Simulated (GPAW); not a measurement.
# Sr2HN (R-3m): G0W0 on several meshes in GPAW

Aim: the GW shift of Sr2HN (R-3m) against the k mesh.

Program: GPAW 26.7.0. Level of theory: LDA and many-body steps on it, plane waves. Results are calculated unless marked as measured.

## Step 1: Set-up

It takes space group R-3m (No. 166, trigonal). The conventional cell has a = 3.813 Å, b = 3.813 Å, c = 18.907 Å, α = 90.00°, β = 90.00°, γ = 120.00°. Sr has 3 N at 2.59 Å and 3 H at 2.84 Å nearest. Nearest to H lie 6 Sr at 2.84 Å. Nearest to N lie 6 Sr at 2.59 Å. Farther neighbours and most contacts between anions are not listed.

Structure file:

```cif
data_structure
_symmetry_space_group_name_H-M 'R-3m:H'
_symmetry_Int_Tables_number 166
_cell_length_a 3.8135
_cell_length_b 3.8135
_cell_length_c 18.9068
_cell_angle_alpha 90.000
_cell_angle_beta 90.000
_cell_angle_gamma 120.000
_cell_volume 238.12
loop_
_atom_site_label
_atom_site_type_symbol
_atom_site_symmetry_multiplicity
_atom_site_Wyckoff_symbol
_atom_site_fract_x
_atom_site_fract_y
_atom_site_fract_z
_atom_site_occupancy
Sr1 Sr 6 c 0.00000 0.00000 0.76126 1
H1 H 3 a 0.00000 0.00000 0.00000 1
N1 N 3 b 0.66667 0.33333 0.83333 1
```

The cell and positions are those that the Materials Project relaxed with its own functionals (PBE, PBE+U or r2SCAN), kept fixed.

## Step 2: Empty states on the mesh, 4×4×4 mesh, 277 bands

This step: GPAW 26.7.0; DFT, LDA, plane waves, PAW.

The sums over transitions need many empty states on a uniform mesh; this step solves for them.

Input file run.py:

```python
import json
import numpy as np
from gpaw.mpi import world
from gpaw import GPAW

calc = GPAW('gs.gpw').fixed_density(kpts={'size': (4, 4, 4), 'gamma': True},
    parallel={'domain': 1, 'band': 1},
    txt='nscf.txt')
calc.diagonalize_full_hamiltonian(nbands=277)
calc.write('full.gpw', mode='all')
res = {}
kpts = calc.get_ibz_k_points()
res['kpts'] = kpts
res['eigenvalues'] = [calc.get_eigenvalues(kpt=k) for k in range(len(kpts))]
res['n_electrons'] = calc.get_number_of_electrons()

if world.rank == 0:
    with open('result.json', 'w') as f:
        json.dump(res, f, default=lambda x: x.tolist())
```

On the command line:

```
$ mpirun -n 4 gpaw python run.py
```

Numbers of over 12 decimals in the logs are rounded to 6 here.

The log of the run:

```text
Diagonalizing LCAO Hamiltonian
Converting LCAO to pw mode
convergence criteria:
- Maximum integral of absolute [eigenst]ate change: 4e-08 eV^2 / valence electron
maximum number of iterations: 100

SCF iterations
|iter     |     time |      energy | eigst |  dens |
|iter:   1|  |             | +2.15 |       |
|iter:   2|  |             | +0.73 |       |
|iter:   3|  |             | -0.19 |       |
[...]
|iter:  13|  |             | -6.70 |       |
|iter:  14|  |             | -7.12 |       |
|iter:  15|  |             | -7.49c|       |
SCF steps: 15
  __  _  _
 | _ |_)|_||  |
 |__||  | ||/\| - 26.7.0

Input parameters:
  mode=PW(ecut=600.0),
  convergence={'density': 1e-06, 'bands': -3},
  gpts=array([40, 40, 40]),
  kpts=MonkhorstPack(size=(4, 4, 4), gamma=True),
  maxiter=100,
  nbands=21,
  occupations=Occupations(name='fermi-dirac', width=0.001, fixmagmom=False),
  parallel={'domain': 1, 'band': 1},
  xc=XC(name='LDA')
Matrix size: 2701x2701
# Writing to full.gpw (mode='all')
  [... matrices ...]

timing:  # [seconds]
  Total: 73.900  # ━━━━━━━━━━━━━━━━━━━━━━━━━━━━━━━━━━━━━━━━━━━━━━━━━━━━━━━━━━
```

Elapsed: 85 s, on 4 MPI ranks of Arm Neoverse V2, shared host; peak memory 3.2 GiB; 5.7 min of CPU time.

Numbers from this step:

| Property | Result |
| --- | --- |
| gap | 1.713 eV |
| k of the valence top | 0.5, 0, 0 |
| k of the conduction bottom | 0.5, 0, 0 |
| least direct gap | 1.713 eV |
| k points computed | 13 |
| lowest point of the top converged band, above the valence top | 118.2995 eV |

On this mesh the gap is 1.713 eV.

## Step 3: 4×4×4

G0W0 replaces the xc potential by the self-energy, built once from these orbitals. Only a window of levels is corrected, while the sums run over the empty bands that the input names.

This step: G0W0 on LDA, plane waves, PAW.

Input file run.py:

```python
import json
import numpy as np
from gpaw.mpi import world
from gpaw.response.g0w0 import G0W0

gw = G0W0('full.gpw',
    filename='gw',
    kpts=[0, 6],
    bands=(11, 15),
    ecut=39,
    nbands=43,
    integrate_gamma='WS',
    ppa=True)
gw.calculate()
res = {mode: {k: v for k, v in r.items() if k != 'sigma_eskwn'}
       for mode, r in gw.all_results.items()}

if world.rank == 0:
    with open('result.json', 'w') as f:
        json.dump(res, f, default=lambda x: x.tolist())
```

On the command line:

```
$ mpirun -n 4 gpaw python run.py
```

The log of the run:

```text
Using integrator: PointIntegrator
FrequencyGridDescriptor(from 0.000+0.000j to 0.000+27.211j eV, 2 points)
Nonperiodic BCs:  [False False False]
Using integrator: PointIntegrator
FrequencyGridDescriptor(from 0.000+0.000j to 0.000+27.211j eV, 2 points)
Nonperiodic BCs:  [False False False]
  ___  _ _ _
 |   || | | |
 | | || | | |
 |__ ||_____|
 |___|

BZ k-points: Symmetries present (total): 12

  [... matrices ...]
64 k-points: 4 x 4 x 4 Monkhorst-Pack grid + [1/8,1/8,1/8]
13 k-points in the irreducible part of the Brillouin zone
       k-points in crystal coordinates                weights
   0:     0.00000000    0.00000000    0.00000000          1/64
   1:     0.25000000    0.00000000   -0.25000000          6/64
   2:     0.25000000    0.00000000    0.00000000          6/64
   3:     0.25000000    0.25000000   -0.25000000          6/64
   4:     0.25000000    0.25000000    0.00000000          6/64
   5:     0.25000000    0.25000000    0.25000000          2/64
   6:     0.50000000    0.00000000    0.00000000          3/64
   7:     0.50000000    0.25000000   -0.25000000          6/64
   8:     0.50000000    0.25000000    0.00000000         12/64
   9:     0.50000000    0.25000000    0.25000000          6/64
          ...
  12:     0.50000000    0.50000000    0.50000000          1/64

Distributing spins, k-points and bands (1 x 2 x 4) over 4 processes
Number of blocks: 1

Quasi particle states:
k-points (IBZ indices): [0, 6]
Band range: (11, 15)
  [... matrices ...]
Computational parameters:
Plane wave cut-off: 39 eV
Number of bands: 43
Coulomb cutoff: None
Broadening: 0.1 eV

fxc modes: GW
Kernel: RPA
Using Godby-Needs plasmon-pole approximation:
  Fitting energy: i*E0, E0 = 1.000 Hartree
Summing all q:

Calculating screened Coulomb potential
No Coulomb truncation
FrequencyGridDescriptor(from 0.000+0.000j to 0.000+27.211j eV, 2 points)
Removing empty qpoint cache files...

Calculating chi0 body with:
    Ground state adapter containing:
    Number of spins: 1
    Number of kpoints: 64
    Number of irreducible kpoints: 13
    Number of completely occupied states: 13
    Number of partially occupied states: 13
    Occupied states memory: 12.6953125 M / cpu

    Linear response parametrization:
    q_c: [0.0, 0.0, 0.0]
    Number of frequency points: 2
    Planewave cutoff: 39.0
    Number of bands: 43
    Number of planewaves: 37
    Broadening (eta): 1e-06
    comm.size: 4
    kncomm.size: 4
    blockcomm.size: 1

    Memory estimate of potentially large arrays:
        chi0_wGG: 0.041779 M / cpu
Integrating chi0 body.

Symmetries of q_c:
    Direct symmetries (Uq -> q): 12
    Indirect symmetries (TUq -> q): 0
In total 12 allowed symmetries.

  [... matrices ...]
13 groups of equivalent kpoints. 79.6875% reduction.

Integral kind: response function
Integrating chi0 head and wings.

Symmetries of q_c:
    Direct symmetries (Uq -> q): 12
    Indirect symmetries (TUq -> q): 0
In total 12 allowed symmetries.

  [... matrices ...]
13 groups of equivalent kpoints. 79.6875% reduction.

Integral kind: response function wings

Calculating chi0 body with:
    Ground state adapter containing:
    Number of spins: 1
    Number of kpoints: 64
    Number of irreducible kpoints: 13
    Number of completely occupied states: 13
    Number of partially occupied states: 13
    Occupied states memory: 12.6953125 M / cpu

    Linear response parametrization:
[... the further q-points ...]

Results:
f:      Occupation numbers
eps:     KS-eigenvalues [eV]
vxc:     KS vxc [eV]
exx:     Exact exchange [eV]
sigma:   Self-energies [eV]
dsigma:  Self-energy derivatives
Z:       Renormalization factors
qp:      QP-energies [eV]

k-point 0 (0): (0.000, 0.000, 0.000)                GW
band       f     eps     vxc     exx   sigma  dsigma       Z      qp
                                                                   GW
  11   1.000   4.168 -15.707 -18.784   3.604  -0.300   0.769   4.573
  12   1.000   4.168 -15.707 -18.784   3.603  -0.300   0.769   4.572
  13   0.000   8.673 -13.560  -8.679  -2.948  -0.264   0.791  10.202
  14   0.000   8.945 -11.569  -6.205  -3.629  -0.226   0.816  10.360

k-point 1 (6): (0.500, 0.000, 0.000)                GW
band       f     eps     vxc     exx   sigma  dsigma       Z      qp
                                                                   GW
  11   1.000   4.295 -15.820 -18.918   3.461  -0.294   0.773   4.576
  12   1.000   4.372 -16.227 -19.382   3.684  -0.299   0.770   4.780
  13   0.000   6.086  -9.339  -4.927  -3.270  -0.212   0.825   7.027
  14   0.000   7.167 -10.767  -5.774  -3.426  -0.216   0.822   8.455
```

It took 57 s on 4 MPI ranks; peak memory 2.2 GiB.

Numbers from this step:

- G0W0 gap on the points computed: 2.247 eV
- least direct G0W0 gap on the computed points: 2.247 eV
- Z at the valence top: 0.7699
- Z at the conduction bottom: 0.8250
- starting gap on the mesh: 1.713 eV
- k of the valence top: 0.5, 0, 0
- k of the conduction bottom: 0.5, 0, 0

The gap on the mesh goes from 1.71 eV to 2.25 eV, a correction of +0.53 eV.

## Step 4: Empty states on the mesh, 6×6×6 mesh, 53 bands

This step: DFT, LDA, plane waves, PAW.

Input file run.py:

```python
import json
import numpy as np
from gpaw.mpi import world
from gpaw import GPAW

calc = GPAW('gs.gpw').fixed_density(kpts={'size': (6, 6, 6), 'gamma': True},
    nbands=61,
    convergence={'bands': 53},
    txt='nscf.txt')
calc.write('full.gpw', mode='all')
res = {}
kpts = calc.get_ibz_k_points()
res['kpts'] = kpts
res['eigenvalues'] = [calc.get_eigenvalues(kpt=k) for k in range(len(kpts))]
res['n_electrons'] = calc.get_number_of_electrons()

if world.rank == 0:
    with open('result.json', 'w') as f:
        json.dump(res, f, default=lambda x: x.tolist())
```

On the command line:

```
$ mpirun -n 4 gpaw python run.py
```

The log of the run:

```text
Diagonalizing LCAO Hamiltonian
Converting LCAO to pw mode
convergence criteria:
- Maximum integral of absolute [eigenst]ate change: 4e-08 eV^2 / valence electron
maximum number of iterations: 100

SCF iterations
|iter     |     time |      energy | eigst |  dens |
|iter:   1|  |             | +3.79 |       |
|iter:   2|  |             | +2.39 |       |
|iter:   3|  |             | +1.18 |       |
[...]
|iter:   9|  |             | -5.61 |       |
|iter:  10|  |             | -6.71 |       |
|iter:  11|  |             | -7.47c|       |
SCF steps: 11
  __  _  _
 | _ |_)|_||  |
 |__||  | ||/\| - 26.7.0

Input parameters:
  mode=PW(ecut=600.0),
  convergence={'bands': 53},
  gpts=array([40, 40, 40]),
  kpts=MonkhorstPack(size=(6, 6, 6), gamma=True),
  maxiter=100,
  nbands=61,
  occupations=Occupations(name='fermi-dirac', width=0.001, fixmagmom=False),
  parallel={},
  xc=XC(name='LDA')
# Writing to full.gpw (mode='all')
  [... matrices ...]

timing:  # [seconds]
  Total: 0.045  # ━━━━━━━━━━━━━━━━━━━━━━━━━━━━━━━━━━━━━━━━━━━━━━━━━━━━━━━━━━━
```

The job ended after 45 s (4 MPI ranks; peak memory 1.1 GiB).

This step gave:

```yaml
gap: 1.713 eV
k_of_the_valence_top: 0.5, 0, 0
k_of_the_conduction_bottom: 0.5, 0, 0
least_direct_gap: 1.713 eV
k_points_computed: 32
lowest_point_of_the_top_converged_band_above_the_valence_top: 28.59 eV
```

On this mesh the gap is 1.713 eV.

## Step 5: 6×6×6

This step: G0W0 on LDA, plane waves, PAW.

Input file run.py:

```python
import json
import numpy as np
from gpaw.mpi import world
from gpaw.response.g0w0 import G0W0

gw = G0W0('full.gpw',
    filename='gw',
    kpts=[0, 19],
    bands=(11, 15),
    ecut=39,
    nbands=43,
    integrate_gamma='WS',
    ppa=True)
gw.calculate()
res = {mode: {k: v for k, v in r.items() if k != 'sigma_eskwn'}
       for mode, r in gw.all_results.items()}

if world.rank == 0:
    with open('result.json', 'w') as f:
        json.dump(res, f, default=lambda x: x.tolist())
```

On the command line:

```
$ mpirun -n 4 gpaw python run.py
```

The log of the run:

```text
Using integrator: PointIntegrator
FrequencyGridDescriptor(from 0.000+0.000j to 0.000+27.211j eV, 2 points)
Nonperiodic BCs:  [False False False]
Using integrator: PointIntegrator
FrequencyGridDescriptor(from 0.000+0.000j to 0.000+27.211j eV, 2 points)
Nonperiodic BCs:  [False False False]
  ___  _ _ _
 |   || | | |
 | | || | | |
 |__ ||_____|
 |___|

BZ k-points: Symmetries present (total): 12

  [... matrices ...]
216 k-points: 6 x 6 x 6 Monkhorst-Pack grid + [1/12,1/12,1/12]
32 k-points in the irreducible part of the Brillouin zone
       k-points in crystal coordinates                weights
   0:     0.00000000    0.00000000    0.00000000          1/216
   1:     0.16666667    0.00000000   -0.16666667          6/216
   2:     0.16666667    0.00000000    0.00000000          6/216
[...]
9:     0.33333333    0.00000000    0.00000000          6/216
          ...
  31:     0.50000000    0.50000000    0.50000000          1/216

Distributing spins, k-points and bands (1 x 2 x 4) over 4 processes
Number of blocks: 1

Quasi particle states:
k-points (IBZ indices): [0, 19]
Band range: (11, 15)
  [... matrices ...]
Computational parameters:
Plane wave cut-off: 39 eV
Number of bands: 43
Coulomb cutoff: None
Broadening: 0.1 eV

fxc modes: GW
Kernel: RPA
Using Godby-Needs plasmon-pole approximation:
  Fitting energy: i*E0, E0 = 1.000 Hartree
Summing all q:

Calculating screened Coulomb potential
No Coulomb truncation
FrequencyGridDescriptor(from 0.000+0.000j to 0.000+27.211j eV, 2 points)
Removing empty qpoint cache files...

Calculating chi0 body with:
    Ground state adapter containing:
    Number of spins: 1
    Number of kpoints: 216
    Number of irreducible kpoints: 32
    Number of completely occupied states: 13
[...]
Number of frequency points: 2
    Planewave cutoff: 39.0
    Number of bands: 43
    Number of planewaves: 37
    Broadening (eta): 1e-06
    comm.size: 4
    kncomm.size: 4
    blockcomm.size: 1

    Memory estimate of potentially large arrays:
        chi0_wGG: 0.041779 M / cpu
Integrating chi0 body.

Symmetries of q_c:
    Direct symmetries (Uq -> q): 12
    Indirect symmetries (TUq -> q): 0
In total 12 allowed symmetries.

  [... matrices ...]
32 groups of equivalent kpoints. 85.185185% reduction.

Integral kind: response function
Integrating chi0 head and wings.

Symmetries of q_c:
    Direct symmetries (Uq -> q): 12
    Indirect symmetries (TUq -> q): 0
In total 12 allowed symmetries.

  [... matrices ...]
32 groups of equivalent kpoints. 85.185185% reduction.

Integral kind: response function wings

Calculating chi0 body with:
    Ground state adapter containing:
    Number of spins: 1
    Number of kpoints: 216
    Number of irreducible kpoints: 32
    Number of completely occupied states: 13
    Number of partially occupied states: 13
[... the further q-points ...]

Results:
f:      Occupation numbers
eps:     KS-eigenvalues [eV]
vxc:     KS vxc [eV]
exx:     Exact exchange [eV]
sigma:   Self-energies [eV]
dsigma:  Self-energy derivatives
Z:       Renormalization factors
qp:      QP-energies [eV]

k-point 0 (0): (0.000, 0.000, 0.000)                GW
band       f     eps     vxc     exx   sigma  dsigma       Z      qp
                                                                   GW
  11   1.000   4.168 -15.707 -18.776   3.598  -0.300   0.769   4.575
  12   1.000   4.168 -15.707 -18.776   3.598  -0.300   0.769   4.575
  13   0.000   8.673 -13.560  -8.685  -2.945  -0.262   0.793  10.203
[...]
k-point 1 (19): (0.500, 0.000, 0.000)                GW
band       f     eps     vxc     exx   sigma  dsigma       Z      qp
                                                                   GW
[...]
13   0.000   6.086  -9.339  -4.941  -3.256  -0.212   0.825   7.028
  14   0.000   7.167 -10.767  -5.772  -3.426  -0.216   0.823   8.457
```

Elapsed: 7 min, on 4 MPI ranks; peak memory 4.1 GiB; 28 min of CPU time.

This step gave:

- G0W0 gap on the points computed: 2.245 eV
- least direct G0W0 gap on the computed points: 2.245 eV
- Z at the valence top: 0.7698
- Z at the conduction bottom: 0.8253
- starting gap on the mesh: 1.713 eV
- k of the valence top: 0.5, 0, 0
- k of the conduction bottom: 0.5, 0, 0

Against G0W0 in GPAW (4×4×4 mesh, 43 bands, screening to 39 eV, Godby-Needs plasmon pole), the gap moves by −0.002 eV.

## Step 6: Side by side

Times are wall times on 4 MPI ranks of Arm Neoverse V2, shared host, good to a factor of about two.

| run | mesh | bands | screening cutoff (eV) | DFT gap (eV) | gap on the mesh (eV) | direct (eV) | time |
| --- | --- | --- | --- | --- | --- | --- | --- |
| 4×4×4 | 4×4×4 | 43 | 39 | 1.713 | 2.247 | 2.247 | 57 s |
| 6×6×6 | 6×6×6 | 43 | 39 | 1.713 | 2.245 | 2.245 | 7 min |

## Step 7: Outcome

```yaml
4x4x4: 2.247 eV
6x6x6: 2.245 eV
known_limits: not at the basis limit; no spin-orbit coupling
```

In words: 6×6×6: −0.002 eV against 4×4×4. Bands and cutoff are finite, so the gap is not at the basis limit. The miss can reach some tenths of an eV and take either sign; the mesh is an error of its own. These stock PAW sets were not made for GW. In the G0W0 runs levels were corrected at 2 k points alone, so a gap called «on the mesh» is the least over those, and an edge elsewhere would be missed. Mesh or cutoff lie under what a gap needs, so these runs test behaviour and cost; their gaps are not to be quoted. The many-body steps are scalar-relativistic: spin-orbit coupling is not in them.

[Paths, hosts, dates, memory and timing lines, banners, echoed tables and standing remarks are left out of the program output.]

[Logs are printed without paths, hosts, clocks, repeated set-up lines and the standing remarks that a program may print on its own settings, such as how far it seeks lower states.]

[Runs of the session that timed out or met a known fault of the program may be left out.]

[Hosts, paths, dates, database ids (printed as entryN), source tags and the programs' standing remarks are cut or masked in the printed files.]
